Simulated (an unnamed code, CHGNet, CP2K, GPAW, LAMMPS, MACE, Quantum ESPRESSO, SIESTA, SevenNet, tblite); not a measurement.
## Running water on Al(111) at 330 K (96 atoms) with CP2K

How do the settings of CP2K change the result for water on Al(111) at 330 K (96 atoms)? A plane-wave run serves as the yardstick.

Main program and level: CP2K 2026.2; the method is named at each step.

## (1) The structure

The cell holds 96 atoms: 36 Al, 20 O and 40 H. Cell: a = 8.591 Å, b = 9.920 Å, c = 23.017 Å, α = 90.0°, β = 90.0°, γ = 90.0°. It derives from Al (Al(111), 3 layers of 3 x 4 atoms, a = 4.05 A). 20 H2O placed at random, at 0.997 g/cm³, on a fixed slab of Al(111), 3 layers of 3 x 4 atoms, a = 4.05 Å, under 10 Å of vacuum; overlaps pushed apart, then 10 ps at 400 K with 12-6 metals of Heinz, Vaia, Farmer and Naik (J. Phys. Chem. C 112, 17281 (2008)); SPC/E water (Berendsen, Grigera and Straatsma, J. Phys. Chem. 91, 6269 (1987)). Snapshot after 20 ps at 330 K and fixed volume. Regions: solid, 36 atoms (36 Al); liquid, 60 atoms (20 O and 40 H). Vacuum lies along c.

The yardstick, on the same geometry:

* method: Kohn-Sham DFT, PBE, SSSP efficiency 1.3.0 pseudopotentials, plane waves (Quantum ESPRESSO 7.5); sssp-pbe-1.3.0-efficiency, cutoffs 60/480 Ry, Γ point
* r.m.s. force component: 0.4222 eV/Å
* longest force: 1.465 eV/Å
* time: 16 min on 4 MPI ranks of Arm Neoverse N1, shared host
* CPU time: 64 min

## (2) PBE, DZVP-UZH, 600/50 Ry, diagonalisation

Method: Kohn-Sham DFT, PBE, GTH-PBE pseudopotentials, Gaussian and plane waves, DZVP-MOLOPT (UZH set), diagonalisation.

The input, input.inp:

```
&GLOBAL
  PROJECT cell
  RUN_TYPE ENERGY_FORCE
  PRINT_LEVEL LOW
&END GLOBAL
&FORCE_EVAL
  METHOD QS
  &DFT
    BASIS_SET_FILE_NAME BASIS_MOLOPT_UZH
    POTENTIAL_FILE_NAME POTENTIAL_UZH
    &MGRID
      CUTOFF 600
      REL_CUTOFF 50
      NGRIDS 5
    &END MGRID
    &QS
      EPS_DEFAULT 1.0E-12
    &END QS
    &SCF
      SCF_GUESS ATOMIC
      EPS_SCF 5.0E-06
      MAX_SCF 200
      ADDED_MOS 37
      &DIAGONALIZATION
        ALGORITHM STANDARD
      &END DIAGONALIZATION
      &SMEAR ON
        METHOD FERMI_DIRAC
        ELECTRONIC_TEMPERATURE [K] 580
      &END SMEAR
      &MIXING
        METHOD BROYDEN_MIXING
        ALPHA 0.2
        NBROYDEN 12
        BETA 0.05
      &END MIXING
      &PRINT
        &RESTART OFF
        &END RESTART
      &END PRINT
    &END SCF
    &XC
      &XC_FUNCTIONAL PBE
      &END XC_FUNCTIONAL
    &END XC
    &PRINT
      &MULLIKEN ON
      &END MULLIKEN
      &HIRSHFELD ON
        SHAPE_FUNCTION DENSITY
      &END HIRSHFELD
      &MO ON
        EIGENVALUES T
        OCCUPATION_NUMBERS T
        MO_INDEX_RANGE 123 146
        &EACH
          QS_SCF 0
        &END EACH
        ADD_LAST NUMERIC
      &END MO
    &END PRINT
  &END DFT
  &SUBSYS
    &CELL
      A 8.59135 0.00000 0.00000
      B 0.00000 9.92043 0.00000
      C 0.00000 0.00000 23.01741
    &END CELL
    &TOPOLOGY
      COORD_FILE_NAME structure.xyz
      COORD_FILE_FORMAT XYZ
    &END TOPOLOGY
    &KIND Al
      BASIS_SET DZVP-MOLOPT-PBE-GTH-q3
      POTENTIAL GTH-PBE-q3
    &END KIND
    &KIND O
      BASIS_SET DZVP-MOLOPT-PBE-GTH-q6
      POTENTIAL GTH-PBE-q6
    &END KIND
    &KIND H
      BASIS_SET DZVP-MOLOPT-PBE-GTH-q1
      POTENTIAL GTH-PBE-q1
    &END KIND
  &END SUBSYS
  &PRINT
    &FORCES ON
    &END FORCES
  &END PRINT
&END FORCE_EVAL
```

The input, structure.xyz:

```xyz
96

Al 1.43192 0.82667 0.00000
Al 4.29568 0.82667 0.00000
Al 7.15952 0.82667 0.00000
Al 0.00000 3.30678 0.00000
Al 2.86384 3.30678 0.00000
Al 5.72760 3.30678 0.00000
Al 1.43192 5.78688 0.00000
Al 4.29568 5.78688 0.00000
Al 7.15952 5.78688 0.00000
Al 0.00000 8.26699 0.00000
Al 2.86384 8.26699 0.00000
Al 5.72760 8.26699 0.00000
Al 0.00000 1.65344 2.33834
Al 2.86384 1.65344 2.33834
Al 5.72760 1.65344 2.33834
Al 1.43192 4.13345 2.33834
Al 4.29568 4.13345 2.33834
Al 7.15952 4.13345 2.33834
Al 0.00000 6.61355 2.33834
Al 2.86384 6.61355 2.33834
Al 5.72760 6.61355 2.33834
Al 1.43192 9.09366 2.33834
Al 4.29568 9.09366 2.33834
Al 7.15952 9.09366 2.33834
Al 0.00000 0.00000 4.67645
Al 2.86384 0.00000 4.67645
Al 5.72760 0.00000 4.67645
Al 1.43192 2.48011 4.67645
Al 4.29568 2.48011 4.67645
Al 7.15952 2.48011 4.67645
Al 0.00000 4.96021 4.67645
Al 2.86384 4.96021 4.67645
Al 5.72760 4.96021 4.67645
Al 1.43192 7.44032 4.67645
Al 4.29568 7.44032 4.67645
Al 7.15952 7.44032 4.67645
O 6.28973 3.51560 12.14445
H 5.71729 3.75905 11.36162
H 5.79435 3.70677 12.99195
O 2.57655 2.08210 11.56648
H 3.37631 2.53209 11.16920
H 1.99723 2.76463 12.01233
O 0.18918 7.08418 10.89782
H 0.18574 6.23390 11.42400
H 0.61514 6.92347 10.00751
O 3.40260 6.18578 9.92235
H 3.50287 6.57953 9.00855
H 3.97204 6.69381 10.56844
O 3.57684 9.90317 9.87815
H 2.97845 0.62439 10.35806
H 4.48958 0.00962 10.28579
O 0.72743 7.76889 7.81349
H 0.21977 7.18408 7.18074
H 0.15696 8.54576 8.08003
O 5.98456 0.88966 7.37271
H 5.87829 9.83819 7.58286
[... 36 atom lines left out ...]
H 6.07975 8.16402 9.06748
O 0.33068 9.81508 11.31283
H 0.34872 8.81708 11.25114
H 1.26413 0.23928 11.41226
```

Launch:

```sh
> OMP_NUM_THREADS=2 cp2k.psmp -i input.inp > output.txt
```

Numbers of over 12 decimals in the logs are rounded to 6 here.

Log:

```text
CP2K| version string:                                       CP2K version 2026.2
 CP2K| Input file name                                                 input.inp
 GLOBAL| Basis set file name                                    BASIS_MOLOPT_UZH
 GLOBAL| Potential file name                                       POTENTIAL_UZH
 GLOBAL| Run type                                                   ENERGY_FORCE
 GLOBAL| Total number of message passing processes                             1
 GLOBAL| Number of threads for this process                                    2
 TOTAL NUMBERS AND MAXIMUM NUMBERS
  Total number of            - Atomic kinds:                                   3
                             - Atoms:                                         96
                             - Shell sets:                                    96
                             - Shells:                                       400
                             - Primitive Cartesian functions:                444
                             - Cartesian basis functions:                    984
                             - Spherical basis functions:                    928
  Maximum angular momentum of- Orbital basis functions:                        2
                             - Local part of the GTH pseudopotential:          2
                             - Non-local part of the GTH pseudopotential:      2
 SCF PARAMETERS         Density guess:                                    ATOMIC
                        max_scf:                                             200
                        eps_scf:                                        5.00E-06
                        added MOs                                        37    0
                        Mixing method:                            BROYDEN_MIXING
                                                charge density mixing in g-space
                        Smear method:                                FERMI_DIRAC
                        Electronic temperature [K]:                        580.0
                        Electronic temperature [a.u.]:                  1.84E-03
                        Accuracy threshold:                             1.00E-10
 Extrapolation method: initial_guess
 Number of electrons:                                                        268
 Number of occupied orbitals:                                                134
 Number of molecular orbitals:                                               171
 Number of orbital functions:                                                928
 Number of independent orbital functions:                                    928
 SCF WAVEFUNCTION OPTIMIZATION
  Step     Update method      Convergence         Total energy    Change
     1 NoMix/Diag. 0.20E+00     1.05187603      -420.3501446778 -4.20E+02
     2 Broy./Diag. 0.20E+00     0.25444805      -386.0322771599  3.43E+01
     3 Broy./Diag. 0.20E+00     0.15376737      -407.5211930381 -2.15E+01
     4 Broy./Diag. 0.20E+00     0.39509192      -420.2128432246 -1.27E+01
[...]
17 Broy./Diag. 0.20E+00     0.00001017      -418.8441570997 -5.71E-05
    18 Broy./Diag. 0.20E+00     0.00000432      -418.8442474345 -9.03E-05
  *** SCF run converged in    18 steps ***
  Electronic density on regular grids:       -268.0000000000        0.0000000000
  Core density on regular grids:              267.9999999996       -0.0000000004
  Total charge density on r-space grids:       -0.0000000004
  Total charge density g-space grids:          -0.0000000004
  Overlap energy of the core charge distribution:               2.9065e-07
  Self energy of the core charge distribution:              -1090.189340
  Core Hamiltonian energy:                                    299.716521
  Hartree energy:                                             484.242902
  Exchange-correlation energy:                               -112.612691
  Electronic entropic energy:                                  -0.00163974
  Fermi energy:                                                 0.034013
  Total energy:                                              -418.844247
  Total energy (extrapolated to T->0):                       -418.843428
 MO| EIGENVALUES AND OCCUPATION NUMBERS
 MO|
 MO|  Index      Eigenvalue [a.u.]        Eigenvalue [eV]             Occupation
 MO|    123              -0.008832              -0.240336               2.000000
 MO|    124              -0.006794              -0.184861               2.000000
 MO|    125              -0.006037              -0.164266               2.000000
[...]
MO|    145               0.089429               2.433477               0.000000
 MO|    146               0.092465               2.516089               0.000000
 MO| Sum:                                                             268.000000
 MO| E(Fermi):            0.034013 a.u.          0.925534 eV
 !-----------------------------------------------------------------------------!
                     Mulliken Population Analysis
 #  Atom  Element  Kind  Atomic population                           Net charge
       1     Al       1          2.945259                              0.054741
       2     Al       1          2.951518                              0.048482
       3     Al       1          2.945884                              0.054116
[...]
95     H        3          0.666880                              0.333120
      96     H        3          0.707304                              0.292696
 # Total charge                            268.000000                  0.000000
 !-----------------------------------------------------------------------------!
 !-----------------------------------------------------------------------------!
                           Hirshfeld Charges
  #Atom  Element  Kind  Ref Charge     Population                    Net charge
      1       Al     1       3.000          2.994                         0.006
      2       Al     1       3.000          3.003                        -0.003
      3       Al     1       3.000          2.992                         0.008
[...]
95       H      3       1.000          0.887                         0.113
     96       H      3       1.000          0.862                         0.138
  Total Charge                                                           -0.000
 !-----------------------------------------------------------------------------!
 ENERGY| Total FORCE_EVAL ( QS ) energy [hartree]           -418.844292
 FORCES| Atomic forces [hartree/bohr]
 FORCES|   Atom     x               y               z               |f|
 FORCES|      1  1.79197035E-03 -1.26334012E-03  1.00893681E-02   1.03248503E-02
 FORCES|      2 -1.27649913E-03 -2.80252826E-05  9.09178088E-03   9.18099750E-03
 FORCES|      3 -7.01131844E-04 -2.40292444E-03  8.90730022E-03   9.25233100E-03
[...]
FORCES|     95  7.14543767E-03  7.76706323E-03  2.00856291E-03   1.07433177E-02
 FORCES|     96 -1.78342255E-02 -6.82874489E-03  3.28018352E-03   1.93765570E-02
 FORCES| Sum    -1.13782159E-03 -1.67040315E-03 -4.43779927E-03
 FORCES| Total atomic force                                       4.87636617E-03
```

Banners, paths, timers and routine set-up lines are dropped from the logs unmarked, and long logs keep their key lines alone; longer cuts are marked.

Compared with the plane-wave run:

* r.m.s. force component: 0.385 eV/Å
* r.m.s. difference of force components: 95.9 meV/Å
* longest difference of force vectors: 348.9 meV/Å
* force difference over r.m.s. force: 22.72 %
* slope of forces against the reference's: 0.8901
* correlation of force components: 0.9759

Length of the force difference by element (eV/Å):

```csv
element,atoms,mean,most
Al,36,0.0094,0.023
H,40,0.19,0.23
O,20,0.24,0.35
```

The surroundings of H39, which bears the longest force, nearest first, numbered as they follow in the input and with coordinates relative to it.

```csv
atom,x,y,z,distance (Å),bonds,Hirshfeld charge (e),Fx,Fy,Fz (eV/Å)
H39,0.00,0.00,0.00,0.00,1,0.18,0.43,-0.12,-1.20
O37,0.50,-0.19,-0.85,1.00,2,-0.23,-0.03,0.00,0.73
H38,-0.08,0.05,-1.63,1.63,1,0.12,-0.37,-0.05,0.35
H86,0.44,-2.00,-1.40,2.48,1,0.11,0.45,-0.59,-0.08
H89,2.40,0.05,-1.32,2.74,1,0.12,0.43,0.38,-0.43
O64,-1.43,-0.22,-2.83,3.18,2,-0.21,0.29,0.00,0.10
H41,-2.42,-1.17,-1.82,3.25,1,0.10,-0.50,0.18,0.02
O85,0.59,-2.88,-1.85,3.47,2,-0.30,-0.31,0.06,-0.08
H66,-2.02,0.58,-2.91,3.59,1,0.13,0.53,0.12,-0.53
O88,3.31,0.37,-1.58,3.68,2,-0.27,-0.34,0.42,0.07
```

Forces lie 23 % from the reference's.

## (3) PBE, TZV2P-MOLOPT (SR for Al), 600/50 Ry, diagonalisation

Method: Kohn-Sham DFT, PBE, GTH-PBE pseudopotentials, Gaussian and plane waves, TZV2P-MOLOPT-GTH, diagonalisation.

input.inp: that of step 2 with these lines changed.

```diff
@@ -8,4 +8,5 @@
   &DFT
-    BASIS_SET_FILE_NAME BASIS_MOLOPT_UZH
-    POTENTIAL_FILE_NAME POTENTIAL_UZH
+    BASIS_SET_FILE_NAME BASIS_MOLOPT
+    BASIS_SET_FILE_NAME BASIS_MOLOPT_UCL
+    POTENTIAL_FILE_NAME GTH_POTENTIALS
     &MGRID
@@ -68,8 +69,31 @@
     &END CELL
-    &TOPOLOGY
-      COORD_FILE_NAME structure.xyz
-      COORD_FILE_FORMAT XYZ
-    &END TOPOLOGY
+    &COORD
+      Al 1.43192 0.82667 0.00000
+      Al 4.29568 0.82667 0.00000
+      Al 7.15952 0.82667 0.00000
+      Al 0.00000 3.30678 0.00000
+      Al 2.86384 3.30678 0.00000
+      Al 5.72760 3.30678 0.00000
+      Al 1.43192 5.78688 0.00000
+      Al 4.29568 5.78688 0.00000
+      Al 7.15952 5.78688 0.00000
+      Al 0.00000 8.26699 0.00000
+      Al 2.86384 8.26699 0.00000
+      Al 5.72760 8.26699 0.00000
+      Al 0.00000 1.65344 2.33834
+      Al 2.86384 1.65344 2.33834
+      Al 5.72760 1.65344 2.33834
+      Al 1.43192 4.13345 2.33834
+      Al 4.29568 4.13345 2.33834
+      Al 7.15952 4.13345 2.33834
+      Al 0.00000 6.61355 2.33834
+      Al 2.86384 6.61355 2.33834
+[... 72 atom lines left out ...]
+      H 6.07975 8.16402 9.06748
+      O 0.33068 9.81508 11.31283
+      H 0.34872 8.81708 11.25114
+      H 1.26413 0.23928 11.41226
+    &END COORD
     &KIND Al
-      BASIS_SET DZVP-MOLOPT-PBE-GTH-q3
+      BASIS_SET TZV2P-MOLOPT-SR-GTH-q3
       POTENTIAL GTH-PBE-q3
@@ -77,3 +101,3 @@
     &KIND O
-      BASIS_SET DZVP-MOLOPT-PBE-GTH-q6
+      BASIS_SET TZV2P-MOLOPT-GTH-q6
       POTENTIAL GTH-PBE-q6
@@ -81,3 +105,3 @@
     &KIND H
-      BASIS_SET DZVP-MOLOPT-PBE-GTH-q1
+      BASIS_SET TZV2P-MOLOPT-GTH-q1
       POTENTIAL GTH-PBE-q1
```

Log:

```text
CP2K| version string:                                       CP2K version 2026.2
 CP2K| Input file name                                                 input.inp
 GLOBAL| Basis set file name                                        BASIS_MOLOPT
 GLOBAL| Potential file name                                      GTH_POTENTIALS
 GLOBAL| Run type                                                   ENERGY_FORCE
 GLOBAL| Total number of message passing processes                             1
 GLOBAL| Number of threads for this process                                    2
 TOTAL NUMBERS AND MAXIMUM NUMBERS
  Total number of            - Atomic kinds:                                   3
                             - Atoms:                                         96
[... lines left out ...]
                        Smear method:                                FERMI_DIRAC
[... lines left out ...]
 Number of electrons:                                                        268
[... lines left out ...]
  Step     Update method    Convergence         Total energy    Change
[... lines left out ...]
  *** SCF run converged in    22 steps ***
[... lines left out ...]
  Fermi energy:                                                 0.034575
  Total energy:                                              -419.023598
  Total energy (extrapolated to T->0):                       -419.022968
[... lines left out ...]
 MO| E(Fermi):            0.034575 a.u.          0.940831 eV
[... lines left out ...]
       2     Al       1          3.013459                             -0.013459
       3     Al       1          3.012141                             -0.012141
[...]
95     H        3          0.749140                              0.250860
      96     H        3          0.765559                              0.234441
 # Total charge                            268.000000                  0.000000
 !-----------------------------------------------------------------------------!
 !-----------------------------------------------------------------------------!
                           Hirshfeld Charges
  #Atom  Element  Kind  Ref Charge     Population                    Net charge
      1       Al     1       3.000          2.994                         0.006
      2       Al     1       3.000          3.001                        -0.001
      3       Al     1       3.000          2.992                         0.008
[...]
95       H      3       1.000          0.888                         0.112
     96       H      3       1.000          0.863                         0.137
  Total Charge                                                           -0.000
 !-----------------------------------------------------------------------------!
 ENERGY| Total FORCE_EVAL ( QS ) energy [hartree]           -419.023605
 FORCES| Atomic forces [hartree/bohr]
 FORCES|   Atom     x               y               z               |f|
 FORCES|      1  1.80091925E-03 -1.20583857E-03  1.00086768E-02   1.02406527E-02
 FORCES|      2 -1.28506648E-03 -1.38808809E-04  9.22983150E-03   9.31989556E-03
 FORCES|      3 -6.98980478E-04 -2.29565972E-03  8.77101951E-03   9.09337178E-03
[...]
FORCES|     95  6.60986864E-03  1.05993269E-02  1.86065586E-03   1.26292571E-02
 FORCES|     96 -2.10054356E-02 -7.75141498E-03  2.46618950E-03   2.25254268E-02
 FORCES| Sum    -1.18528615E-03 -1.65097814E-03 -4.55989119E-03
 FORCES| Total atomic force                                       4.99231808E-03
```

Compared with the plane-wave run:

- r.m.s. force component: 0.421 eV/Å
- r.m.s. difference of force components: 23.47 meV/Å
- longest difference of force vectors: 143.2 meV/Å
- force difference over r.m.s. force: 5.56 %
- slope of forces against the reference's: 0.9956
- correlation of force components: 0.9985

Against the first run (23 %), the force difference from the reference is 5.6 %, with 1592 basis functions against 928; this set comes with other potentials too, so the change isn't the basis's alone.

The difference per atom is largest on O (0.077 eV/Å on average, against 0.021 on H).

(Part 1 of 2 ends here.)

[Also dropped from logs without a mark: logging warnings of Python, and SIESTA's first energy breakdown and zero terms.]

[Logs are printed without paths, hosts, clocks, repeated set-up lines and the standing remarks that a program may print on its own settings, such as how far it seeks lower states.]

[Hosts, paths, dates, database ids (printed as entryN), source tags and the programs' standing remarks are cut or masked in the printed files.]
